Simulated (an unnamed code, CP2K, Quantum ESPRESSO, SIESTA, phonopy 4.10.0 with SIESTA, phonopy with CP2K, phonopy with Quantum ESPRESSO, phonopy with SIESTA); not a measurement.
# H (P4/mmm): bases and programs for finite displacements, part 3 of 3

How far do programs and bases agree on the phonons of H (P4/mmm)?

Quantum ESPRESSO 7.5; DFT LDA, plane waves, GBRV ultrasoft pseudopotentials (first level; the others are named where they enter).

So far, highest frequency (cm⁻¹): step 5 (force constants by phonopy, Quantum ESPRESSO LDA (own cell)) 2794; step 8 (from forces to phonons, CP2K LDA DZVP-MOLOPT-SR-GTH (own cell)) 3073; step 12 (force constants by phonopy, SIESTA LDA SZP (own cell)) 3012.

## 14. Relaxing the cell, SIESTA LDA DZP

A level has its own equilibrium cell, which is sought here; levels that aren't relaxed below take the first one's cell. Strictly confined atomic orbitals (DZP) keep the basis small; forces then carry an error of the basis and a ripple from the real-space grid.

This step: DFT LDA, numerical atomic orbitals (DZP), PseudoDojo norm-conserving pseudopotentials converted to PSML (SIESTA 5.4.2).

Input file relax.py:

```python
import os
import numpy as np
from ase.io import read, write
from ase.units import Rydberg
from ase.calculators.siesta import Siesta
from ase.calculators.siesta.parameters import Species
from ase.constraints import FixSymmetry
from ase.optimize import BFGS
from ase.filters import FrechetCellFilter

def calculator(label):
    return Siesta(label='siesta', directory=label, command='mpirun -n 4 siesta < PREFIX.fdf > PREFIX.out', xc='PW92', basis_set='DZP',
                  energy_shift=0.002 * Rydberg, mesh_cutoff=800 * Rydberg, spin='non-polarized', pseudo_path=os.path.abspath('pseudo'), symlink_pseudos=True,
                  species=[Species(symbol=e, basis_set='DZP', pseudopotential=e + '.psml') for e in ['H']],
                  fdf_arguments={'kgrid.MonkhorstPack': ['12 0 0 0.0', '0 12 0 0.0', '0 0 24 0.0'], 'SCF.DM.Tolerance': 1e-6, 'MaxSCFIterations': 200, 'SCF.MustConverge': True,
                                 'ElectronicTemperature': '0.01 eV', 'SCF.Mixer.Weight': 0.2, 'SCF.Mixer.History': 8, 'Diag.ParallelOverK': True,
                                 'Grid.CellSampling': ['0.5 0.5 0.0', '0.5 0.0 0.5', '0.0 0.5 0.5']})

atoms = read('POSCAR')
atoms.set_constraint(FixSymmetry(atoms, symprec=1e-3))
atoms.calc = calculator('relax')
opt = BFGS(FrechetCellFilter(atoms), trajectory='relax.traj')
if not opt.run(fmax=0.002, steps=80):
    raise RuntimeError('relaxation not converged')
print('cell', atoms.cell.cellpar().round(4), 'volume per atom', round(atoms.get_volume() / len(atoms), 4))
```

Input file POSCAR:

```
H 
 1.0000000000000000
     2.3734712999999994    0.0000000000000000    0.0000000000000000
     0.0000000000000000    2.3734712999999994    0.0000000000000000
     0.0000000000000000    0.0000000000000000    1.0007017999999999
 H  
   1
Direct
  0.0000000000000000  0.0000000000000000  0.5000000000000000
```

Started as:

```console
$ python relax.py
```

Log:

```text
[clock times left out]
Step          Energy          fmax
BFGS:    0      -15.188448        0.237163
BFGS:    1      -15.189175        0.189705
BFGS:    2      -15.190493        0.005190
BFGS:    3      -15.190494        0.000462
cell [ 2.3716  2.3716  1.0182 90.     90.     90.    ] volume per atom 5.7268
```

Step by step:

| step | energy less that of the first step (eV) | volume (Å³) |
| --- | --- | --- |
| 1 | 0.0000 | 5.64 |
| 2 | -0.0007 | 5.65 |
| 3 | -0.0020 | 5.72 |
| 4 | -0.0020 | 5.73 |

| conventional cell, symmetrised | before | after | change |
| --- | --- | --- | --- |
| a (Å) | 2.373 | 2.372 | -0.1 % |
| b (Å) | 2.373 | 2.372 | -0.1 % |
| c (Å) | 1.001 | 1.018 | +1.7 % |
| volume (Å³/atom) | 5.64 | 5.73 | +1.6 % |

Final coordinates:

```
CELL_PARAMETERS angstrom
2.37161 0.00000 0.00000
0.00000 2.37161 0.00000
0.00000 0.00000 1.01817
ATOMIC_POSITIONS crystal
H 0.00000 0.00000 0.50000
```

Numbers from this step:

| Quantity | Value |
| --- | --- |
| volume per atom | 5.727 Å³ |

Its volume is 1.6 % above that of the first level.

## 15. Displaced cells, SIESTA LDA DZP (own cell)

Input file forces.py:

```python
import os
import numpy as np
from ase.io import read, write
from ase.units import Rydberg
from ase.calculators.siesta import Siesta
from ase.calculators.siesta.parameters import Species
from glob import glob

def calculator(label):
    return Siesta(label='siesta', directory=label, command='mpirun -n 4 siesta < PREFIX.fdf > PREFIX.out', xc='PW92', basis_set='DZP',
                  energy_shift=0.002 * Rydberg, mesh_cutoff=800 * Rydberg, spin='non-polarized', pseudo_path=os.path.abspath('pseudo'), symlink_pseudos=True,
                  species=[Species(symbol=e, basis_set='DZP', pseudopotential=e + '.psml') for e in ['H']],
                  fdf_arguments={'kgrid.MonkhorstPack': ['4 0 0 0.0', '0 4 0 0.0', '0 0 8 0.0'], 'SCF.DM.Tolerance': 1e-6, 'MaxSCFIterations': 200, 'SCF.MustConverge': True,
                                 'ElectronicTemperature': '0.01 eV', 'SCF.Mixer.Weight': 0.2, 'SCF.Mixer.History': 8, 'Diag.ParallelOverK': True,
                                 'Grid.CellSampling': ['0.5 0.5 0.0', '0.5 0.0 0.5', '0.0 0.5 0.5']})

forces = []
for name in sorted(glob('POSCAR-*')):
    atoms = read(name, format='vasp')
    atoms.calc = calculator(name.replace('POSCAR', 'disp'))
    forces.append(atoms.get_forces())
    print(name, 'energy', round(atoms.get_potential_energy(), 6), 'eV  largest force', round(float(abs(forces[-1]).max()), 5), 'eV/A', flush=True)
np.save('forces.npy', np.array(forces))
```

Input file POSCAR:

```
H 
 1.0000000000000000
     2.3716126999999996    0.0000000000000000    0.0000000000000000
     0.0000000000000000    2.3716126999999996    0.0000000000000000
     0.0000000000000000    0.0000000000000000    1.0181738000000002
 H  
   1
Direct
  0.0000000000000000  0.0000000000000000  0.5000000000000000
```

Input file displace.py:

```python
import phonopy
from phonopy.interface.calculator import read_crystal_structure, write_supercells_with_displacements

cell, info = read_crystal_structure('POSCAR', interface_mode='vasp')
ph = phonopy.Phonopy(cell, supercell_matrix=[3, 3, 3], primitive_matrix='P')
ph.generate_displacements(distance=0.03)
write_supercells_with_displacements('vasp', ph.supercell, ph.supercells_with_displacements)
ph.save('phonopy_disp.yaml')
print(len(ph.supercells_with_displacements), 'displaced supercells of', len(ph.supercell), 'atoms')
```

Started as:

```console
$ python displace.py
$ python forces.py
```

Log:

```text
POSCAR-001 energy -410.140991 eV  largest force 0.17619 eV/A
```

Numbers from this step:

| Item | Value |
| --- | --- |
| net force left over, by displaced cell | 1.00e-5 eV/Å |

The largest force component is 0.18 eV/Å.

## 16. Force constants by phonopy, SIESTA LDA DZP (own cell)

Input file phonons.py:

```python
import numpy as np
import phonopy

ph = phonopy.load('phonopy_disp.yaml', produce_fc=False, is_nac=False)
f = np.load('forces.npy')
ph.forces = f - f.mean(axis=1, keepdims=True)
ph.produce_force_constants()
ph.symmetrize_force_constants()
ph.run_mesh([3, 3, 3], is_gamma_center=True)
for q, w, x in zip(ph.mesh.qpoints, ph.mesh.weights, ph.mesh.frequencies):
    print('q', np.round(q, 4), 'weight', w, 'THz', np.round(x, 3))
ph.run_mesh([15, 15, 15], is_gamma_center=True)
ph.run_thermal_properties(temperatures=[100, 300], cutoff_frequency=0.05)
for t, F, S, C in zip(*ph.thermal_properties.thermal_properties):
    print(f'T {t:.0f} K  F {F:.3f} kJ/mol  S {S:.3f} J/K/mol  Cv {C:.3f} J/K/mol')
```

Started as:

```console
$ python phonons.py
```

Log:

```text
q [0. 0. 0.] weight 1 THz [-0. -0.  0.]
q [0.3333 0.     0.    ] weight 4 THz [ 1.091  5.712 12.009]
q [0.3333 0.3333 0.    ] weight 4 THz [-4.349  1.262 12.43 ]
q [0.     0.     0.3333] weight 2 THz [22.549 22.549 73.046]
q [0.3333 0.     0.3333] weight 8 THz [22.803 22.806 73.407]
q [0.3333 0.3333 0.3333] weight 8 THz [23.126 23.151 73.89 ]
T 100 K  F 17.921 kJ/mol  S 1.534 J/K/mol  Cv 1.807 J/K/mol
T 300 K  F 17.119 kJ/mol  S 6.985 J/K/mol  Cv 9.719 J/K/mol
```

Numbers from this step:

```yaml
share_of_modes_beyond_3i_cm_minus1_on_the_dense_interpolated_mesh: 0.0145
lowest_frequency_on_the_path: -228.9 cm⁻¹
lowest_mode_on_the_q_mesh_acoustic_ones_at_the_zone_centre_apart: -145.1 cm⁻¹
```

Frequencies (cm⁻¹) at each irreducible wavevector; negative means imaginary. Frequencies by wavevector:

| q (fractions) | star | mode 1 | mode 2 | mode 3 |
| --- | --- | --- | --- | --- |
| 0 0 0 | 1 | 0 | 0 | 0 |
| 0.3333 0 0 | 4 | 36.4 | 190.5 | 400.6 |
| 0.3333 0.3333 0 | 4 | -145.1 | 42.09 | 414.6 |
| 0 0 0.3333 | 2 | 752.2 | 752.2 | 2437 |
| 0.3333 0 0.3333 | 8 | 760.6 | 760.7 | 2449 |
| 0.3333 0.3333 0.3333 | 8 | 771.4 | 772.2 | 2465 |

Phonopy, no LO-TO term. Phonon branches along the path, in cm⁻¹:

| point | branch 1 | branch 2 | branch 3 |
| --- | --- | --- | --- |
| Γ | 0 | 0 | 0 |
| halfway | 30 | 156 | 327 |
| X | 42 | 220 | 462 |
| halfway | 43 | 218 | 361 |
| M | 44 | 216 | 216 |
| halfway | -227 | 37 | 454 |
| Γ | 0 | 0 | 0 |
| halfway | 614 | 614 | 1989 |
| Z | 868 | 868 | 2814 |
| halfway | 854 | 870 | 2823 |
| R | 840 | 872 | 2832 |
| halfway | 866 | 882 | 2845 |
| A | 892 | 892 | 2859 |
| halfway | 844 | 892 | 2834 |
| Z | 868 | 868 | 2814 |
| jump to X | 42 | 220 | 462 |
| halfway | 636 | 678 | 2003 |
| R | 840 | 872 | 2832 |
| jump to M | 44 | 216 | 216 |
| halfway | 649 | 649 | 2022 |
| A | 892 | 892 | 2859 |

The phonon branches as a text plot (rows in cm⁻¹):

```
   2794 |                      ****************       **       **
   2666 |                     *                      *        *
   2537 |                                                    *
   2408 |                    *                      *
   2280 |                   *                      *
   2151 |
   2022 |                  *                      *         *
   1894 |
   1765 |                 *                                *
   1637 |
   1508 |
   1379 |                                        *        *
   1251 |
   1122 |                *                      *
    993 |
    865 |                     *****************      ***      ***
    736 |               *   **                 *  ****   *   *
    607 |                  *                     **        **
    479 |   ***    **     *                    ***        *
    350 |  *   *  *  * * *                     **       **
    221 | ********      *                               *
     93 |************ **
    -36 |**          **
   -165 |          ***
         Γ   X   M    Γ         Z   R   A    Z|X      R|M       A
```

The thermal lines of the log leave the imaginary modes out and are not taken as results.

The highest mode goes from 2794 cm⁻¹ in the first level to 2859 cm⁻¹, in a cell 1.6 % larger.

## 17. Side by side: Quantum ESPRESSO LDA GBRV ultrasoft 40 (own cell) and SIESTA LDA DZP (own cell)

Modes are paired by rank here, not by symmetry.

Numbers from this step:

```yaml
root_mean_square_difference: 137.0 cm⁻¹
largest_difference: 380.8 cm⁻¹
root_mean_square_difference_on_the_path: 182.4 cm⁻¹
largest_difference_on_the_path: 609.6 cm⁻¹
```

The 12 of 15 modes that differ most. Frequencies side by side:

| q (reciprocal lattice) | mode | Quantum ESPRESSO LDA GBRV ultrasoft 40 (own cell) (cm⁻¹) | SIESTA LDA DZP (own cell) (cm⁻¹) |
| --- | --- | --- | --- |
| 0.3333 0 0 | 1 | -143.8 | 36.4 |
| 0.3333 0 0 | 2 | -6.34 | 190.5 |
| 0.3333 0.3333 0 | 1 | -525.8 | -145.1 |
| 0 0 0.3333 | 1 | 847.9 | 752.2 |
| 0 0 0.3333 | 2 | 847.9 | 752.2 |
| 0 0 0.3333 | 3 | 2383 | 2437 |
| 0.3333 0 0.3333 | 1 | 854.5 | 760.6 |
| 0.3333 0 0.3333 | 2 | 858.9 | 760.7 |
| 0.3333 0 0.3333 | 3 | 2396 | 2449 |
| 0.3333 0.3333 0.3333 | 1 | 861.6 | 771.4 |
| 0.3333 0.3333 0.3333 | 2 | 861.9 | 772.2 |
| 0.3333 0.3333 0.3333 | 3 | 2410 | 2465 |

Lines: Quantum ESPRESSO LDA GBRV ultrasoft 40 (own cell). The phonon branches at the labelled points (cm⁻¹):

| point | branch 1 | branch 2 | branch 3 |
| --- | --- | --- | --- |
| Γ | 0 | 0 | 0 |
| halfway | -117 | -5 | 301 |
| X | -166 | -7 | 426 |
| halfway | -302 | -10 | 116 |
| M | -393 | -393 | -12 |
| halfway | -540 | -8 | 540 |
| Γ | 0 | 0 | 0 |
| halfway | 692 | 692 | 1946 |
| Z | 979 | 979 | 2751 |
| halfway | 969 | 990 | 2761 |
| R | 959 | 1001 | 2771 |
| halfway | 992 | 1013 | 2783 |
| A | 1024 | 1024 | 2794 |
| halfway | 941 | 1038 | 2772 |
| Z | 979 | 979 | 2751 |
| X | -166 | -7 | 426 |
| halfway | 698 | 742 | 1960 |
| R | 959 | 1001 | 2771 |
| M | -393 | -393 | -12 |
| halfway | 669 | 669 | 1976 |
| A | 1024 | 1024 | 2794 |

The same for SIESTA LDA DZP (own cell):

| point | branch 1 | branch 2 | branch 3 |
| --- | --- | --- | --- |
| Γ | 0 | 0 | 0 |
| X | 42 | 220 | 462 |
| M | 44 | 216 | 216 |
| Γ | 0 | 0 | 0 |
| Z | 868 | 868 | 2814 |
| R | 840 | 872 | 2832 |
| A | 892 | 892 | 2859 |
| Z | 868 | 868 | 2814 |
| X | 42 | 220 | 462 |
| R | 840 | 872 | 2832 |
| M | 44 | 216 | 216 |
| A | 892 | 892 | 2859 |

The first set of phonon branches as a text plot (rows in cm⁻¹):

```
   2788 |                      ***************        *         *
   2646 |                     *                      *        **
   2504 |                    *
   2362 |                                           *        *
   2220 |                   *                      *
   2079 |
   1937 |                  *                      *         *
   1795 |
   1653 |                 *                                *
   1511 |
   1370 |                *                       *        *
   1228 |
   1086 |                             ******    *        *
    944 |                    **********  *****       **       ***
    802 |                   *                     ***        *
    660 |               * **                   * **         *
    519 |          **    *                     ***         *
    377 |  ****      * *                      * *       * *
    235 | *       *     *                      *
     93 |*             *                                 *
    -49 |**************                       *        *
   -191 |  *****
   -332 |      ***   *                                 **
   -474 |        ****
         Γ   X   M    Γ         Z   R   A    X         M        A
```

Differences on the mesh leave out the acoustic modes at Γ and count each listed wavevector once.

The largest difference on the solved modes is 380.8 cm⁻¹, 14 % of the first level's highest frequency, between 526i and 145i cm⁻¹ as paired by rank; along the path, away from Γ and branch by branch, the interpolated bands part by up to 610 cm⁻¹.

## 18. All levels side by side

Results are set side by side.

No LO-TO term in any row. Ladder, by row:

| level | volume (Å³/atom) | highest (cm⁻¹) | mean of the real modes (cm⁻¹) | deepest imaginary point, path included (cm⁻¹; 0: none) | zero-point energy (eV/cell) | supercell |
| --- | --- | --- | --- | --- | --- | --- |
| Quantum ESPRESSO LDA GBRV ultrasoft 40 (own cell) | 5.637 | 2794 | 1110 | -545.1 | – | 3x3x3 |
| CP2K LDA DZVP-MOLOPT-SR-GTH 800 (own cell) | 5.653 | 3073 | 1271 | -223.5 | – | 3x3x3 |
| SIESTA LDA SZP (own cell) | 4.455 | 3012 | 1032 | -304.4 | – | 3x3x3 |
| SIESTA LDA DZP (own cell) | 5.727 | 2859 | 1018 | -228.9 | – | 3x3x3 |

The highest mode spans 2794.5 to 3073.0 cm⁻¹ over the rows.

## 19. Outcome

* space group after relaxation: P4/mmm
* lowest mode on the q mesh (acoustic ones at the zone centre apart) (first level): -525.8 cm⁻¹
* highest frequency, Quantum ESPRESSO LDA GBRV ultrasoft 40 (own cell): 2794 cm⁻¹
* highest frequency, CP2K LDA DZVP-MOLOPT-SR-GTH 800 (own cell): 3073 cm⁻¹
* highest frequency, SIESTA LDA SZP (own cell): 3012 cm⁻¹
* highest frequency, SIESTA LDA DZP (own cell): 2859 cm⁻¹

**Reading.** Each in its own relaxed cell, SIESTA LDA DZP misses Quantum ESPRESSO LDA GBRV ultrasoft 40 by 4.9 %, and CP2K LDA DZVP-MOLOPT-SR-GTH 800, the farthest, misses it by 10 % of its highest frequency (root mean square). With Quantum ESPRESSO LDA, H is unstable, with a mode at 526i cm⁻¹, and its spectrum reaches 2794 cm⁻¹. Of the further levels SIESTA LDA SZP (own cell) and SIESTA LDA DZP (own cell) stand closest, 7.3 % apart by the same measure. Imaginary modes count as negative numbers here; near zero a small change of the force constants moves a frequency far, so these shares overstate differences in soft modes and another measure could rank the levels otherwise. Where modes are paired by rank, a crossing of modes can hide larger changes than these shares show. The relaxed volume lies over 12 % from the listed cell, so the listed entry may be faulty or another phase. These are harmonic frequencies at zero temperature: anharmonic shifts and linewidths and thermal expansion are left out. The unnamed code's run uses PAW files made for PBE under another functional. The q mesh stands for a supercell only 3.0 Å across, so branches between the solved wavevectors are rough. The structure comes from a database and need not be the phase that is stable at ambient conditions.

[Host names and launcher messages were left out of these logs when they were recorded.]

[Logs are printed without paths, hosts, clocks, repeated set-up lines and the standing remarks that a program may print on its own settings, such as how far it seeks lower states.]

[Hosts, paths, dates, database ids (printed as entryN), source tags and the programs' standing remarks are cut or masked in the printed files.]
